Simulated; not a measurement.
# MgH2S2 (model structure) sheet: optical absorption, part 3 of 3

Wanted: the polarisability per area and the absorbance of a MgH2S2 (model structure) sheet. The cell was made here by substitution or stacking, whether or not such a phase is known.

DFT, PBE, plane-wave PAW, default files, scalar-relativistic, independent-particle optical response without local fields.

So far. Step 3 (Ground state and bands): There is a gap, 3.53 eV on the path, so no carriers' term is needed. Step 4 (Spectrum): The most distinct maxima of the absorbance of the free sheet, E ∥ x or y lie at 6.10, 7.35, 8.25 and 10.35 eV, the highest at 6.1 eV. 

### Step 5. Static response with local fields

A static field by perturbation theory: the induced potential is included, and the Born charges come with it.

This step: DFT, PBE, plane-wave PAW, default files, scalar-relativistic, static field response by perturbation theory with local fields.

Input file input.yaml:

```yaml
crystal:
  lattice:
    - [4.0019911429, -0.0044085401, 0.0]
    - [2.0104448883, 3.4603560358, 0.0]
    - [0.0, 0.0, 20.17]
  atoms:
    - { symbol: S, position: [-0.036848222, 0.0287509471, 0.5611142134] }
    - { symbol: S, position: [0.6294032649, 0.695002434, 0.4388857866] }
    - { symbol: Mg, position: [0.2962460041, 0.3619082079, 0.5] }
    - { symbol: H, position: [0.9629116764, 0.0281714055, 0.6280625811] }
    - { symbol: H, position: [0.6299828065, 0.6952425356, 0.3719374189] }
  periodic: [true, true, false]
kpoints:
  mp_grid: { grid: [8, 8, 1] }
scf:
  occupations: { method: fixed }
hamiltonian:
  xc: pbe
  pseudopotentials: { kind: paw }
dielectric: {}
```

The run is started by

```sh
$ dft run input.yaml --threads 4 --pin off --max-ram 8192MiB --backend cpu --events-out ev --progress --plain --runs-dir out
```

Numbers of over 12 decimals in the logs are rounded to 6 here.

The program printed:

```text
[...]
Warning: crystal.symmetry: narrowed to the stabiliser of the run's FFT grids — unitary ops 2 → 1. A dielectric: run reduces its k-points by its symmetry operations and, unless it solves one direction alone, fills in the field directions that it does not solve by them, which is exact only for operations that map its FFT grids onto themselves: under any other, a row that it fills in would bear another direction's share of the grids' error, or an atom's Born charges a like atom's. Excluded: 1 operation. The run can therefore solve more perturbations, solve them on more k-points, or both, and cost more. [rest of the remark cut]
[...]
Crystal: 5 atoms, lattice volume = 472.974 Å³
Basis set: ecut = 420 eV, 9307 PW (Γ), exchange–correlation on 54×54×480 points (8 copies of the dense FFT grid, shifted against one another)
Bands: 17, of which v1, the nominal top of the filled ones, is band 12 counted from 1 (11 counted from 0)
Symmetry: 2 space group operations
k-points: 34 of 64 (irreducible under 1 space group operation, time reversal used)
[...]
SCF iter   1: F=—  HF=-3762.783457 eV  |F-HF|=—  |Δ(HF+E_count)|=         —  Δρ=9.48e-4  dr2=1.33e-2  ethr=1.77e-3  ⟨swp⟩=6.4  Hψ=3113  notcnv=0  defer=94
[...]
SCF iter   9: F=-3762.782754 eV  HF=-3762.782754 eV  |F-HF|=1.46e-11  |Δ(HF+E_count)|=   1.01e-9  Δρ=5.18e-8  dr2=8.40e-12  ethr=1.00e-12  ⟨swp⟩=17.3  Hψ=3943  notcnv=0
SCF 1 converged in 9 iterations: F = -3762.782754 eV  dr2 = 8.40e-12
[...]
DFPT response loops at Γ: preconditioner auto → none (the input reference at scf.mixing.eps_inf says where Resta's filter doesn't serve); β = 0.50; Broyden in place of MSR1
── the response to a field inside a basis, on 8×8×1 k-points: an SCF that follows is theirs, and a resumed run solves both again ──
Bands: 13, of which v1, the nominal top of the filled ones, is band 12 counted from 1 (11 counted from 0)
k-points: 32 of 64 (irreducible under 1 space group operation, time reversal used)
[...]
Eigensolver: Dense (32 Hₖ)
SCF iter   1: F=—  HF=-3762.780381 eV  |F-HF|=—  |Δ(HF+E_count)|=         —  Δρ=5.28e-5  dr2=3.09e-6  ethr=1.00e-1
[...]
SCF iter   4: F=-3762.780387 eV  HF=-3762.780387 eV  |F-HF|=7.94e-10  |Δ(HF+E_count)|=   2.06e-8  Δρ=5.81e-7  dr2=1.32e-9  ethr=4.74e-10
SCF 1 converged in 4 iterations: F = -3762.780387 eV  dr2 = 1.32e-9
[...]
SCF converged after 9 iterations
Free energy (F): -3762.782754 eV
[...]
Internal energy: -3762.782754 eV  (E = F + TS)
E sigma→0 (E₀):  -3762.782754 eV
Fermi energy:    -4.971880 eV
[...]
--- Band table (eV; the first three rows and the last of 34) ---
  k-point 0: bands = [... 8 lower, -5.5856, -5.5812, -4.9945, -4.9842, -1.4429 (-1.4429°), -0.7051 (-0.7052°), -0.6797 (-0.6797°), 0.1388, ... 1 higher]
  k-point 1: bands = [... 8 lower, -6.0083, -5.7443, -5.3596, -4.9789, -1.1407 (-1.1407°), -0.5925 (-0.5926°), -0.2010 (-0.2010°), 0.3871, ... 1 higher]
  k-point 2: bands = [... 8 lower, -6.7928, -6.0428, -6.0274, -5.0183, -0.5889 (-0.5889°), -0.3113 (-0.3113°), 0.2695 (0.2695°), 0.9483, ... 1 higher]
  k-point 33: bands = [... 8 lower, -7.5034, -6.7159, -6.3583, -5.1242, -0.3379, 0.0749, 0.3216, 1.8238, ... 1 higher]
  ° read free of the cell's end (the report's vacuum.weakly_bound_levels)
--- Dielectric response (ions clamped): 3 representative field directions + reference, inside a basis on a mesh of 64 k-points (Σ response iterations 18) ---
  ε∞ (high-frequency dielectric tensor):
        1.479285    -0.000096    -0.000058
       -0.000096     1.479397    -0.000033
       -0.000058    -0.000033     1.132284
  α∞ (the layer's polarisability for a field applied outside it; Å, Gaussian; ε∞ is over the cell's 34.132 Å):
        1.301808    -0.000261    -0.000158
       -0.000261     1.302112    -0.000091
       -0.000158    -0.000091     0.359304
  Born effective charges Z* (e; rows j = field, columns β = displacement):
    site 0:
        -1.15633   -0.00031   -0.00131
        -0.00044   -1.15572   -0.00065
        -0.00045   -0.00033   -0.20208
    site 1:
        -1.15620   -0.00051   -0.00122
        -0.00039   -1.15584   -0.00080
        -0.00052   -0.00022   -0.20208
    site 2:
         2.34633    0.00158    0.00119
         0.00158    2.34449    0.00069
         0.00026    0.00015    0.42987
    site 3:
        -0.01690   -0.00040    0.00063
        -0.00037   -0.01647    0.00045
         0.00031    0.00027   -0.01285
    site 4:
        -0.01691   -0.00036    0.00070
        -0.00039   -0.01646    0.00032
         0.00039    0.00013   -0.01285
  Z* charge neutrality: 2.376e-3 e pre-enforcement
  solved inside a basis spanned on kpoints, on 8×8×1 k-points, its susceptibility summed on 12×12×1: ε∞ is read to err by 2.1e-3, Z* by 1.1e-2 e (field_mesh: kpoints solves on kpoints); Z* is corrected for what the basis lacks
```

The job ended after 48 s (4 threads of INTEL XEON PLATINUM 8581C at 2.10GHz (Emerald Rapids), shared host; peak memory 1.8 GiB; 2.8 min of CPU time).

Read-outs, printed or worked out from the files:

| Property | Result |
| --- | --- |
| static polarisability along x | 1.302 Å |

Polarisability per area with local fields (Å):

```
1.30 0.00 0.00
0.00 1.30 0.00
0.00 0.00 0.36
```

Diagonal elements. Born, by row:

```
atom  Z*xx (e)  Z*yy (e)  Z*zz (e)
  S1    -1.156    -1.156    -0.202
  S2    -1.156    -1.156    -0.202
 Mg3     2.346     2.344      0.43
  H4    -0.017    -0.016    -0.013
  H5    -0.017    -0.016    -0.013
```

The principal values of the polarisability per area with local fields are 0.36, 1.30 and 1.30 Å.

### Step 6. Results

* gap on the path: 3.53 eV
* least direct gap on the path: 3.54 eV
* static polarisability along x: 1.45 Å
* onset (0.5 % absorbance, or the direct gap if higher): 3.54 eV
* strongest absorbance peak: 6.12 eV
* peak absorbance: 16.2 %
* static polarisability along x (static response with local fields): 1.30 Å

What this shows: At this level (PBE, independent particles) the MgH2S2 sheet has a static in-plane polarisability of 1.45 Å (1.30 Å with local fields) and absorbs 0.0 % of green light at normal incidence. The gap on the path, 3.53 eV, is indirect by a hair: the least direct gap lies 12 meV higher. Lines 0.15 eV wide carry a tail of absorption under the direct gap, past the threshold already at 3.49 eV. In the base run the highest peak of the absorbance is 16.2 % of normally incident light, at 6.12 eV (E ∥ x, up to 12 eV). With local fields and the functional's kernel the static response is 1.30 against 1.45 for independent particles (-10 %). In the base spectrum excitons and phonon-assisted transitions are missing, and so are local fields; PBE gaps are as a rule too small, which pulls the onset down and the polarisability up. In the base run ε includes the program's bounded estimate of what the bands above those summed add. In the base run the cell is 20.2 Å high, and the in-plane polarisability is (ε − 1) times that height over 4π; a run in another cell uses its own height.

[Logs are printed without paths, hosts, clocks, repeated set-up lines and the standing remarks that a program may print on its own settings, such as how far it seeks lower states.]

[Hosts, paths, dates, database ids (printed as entryN), source tags and the programs' standing remarks are cut or masked in the printed files.]
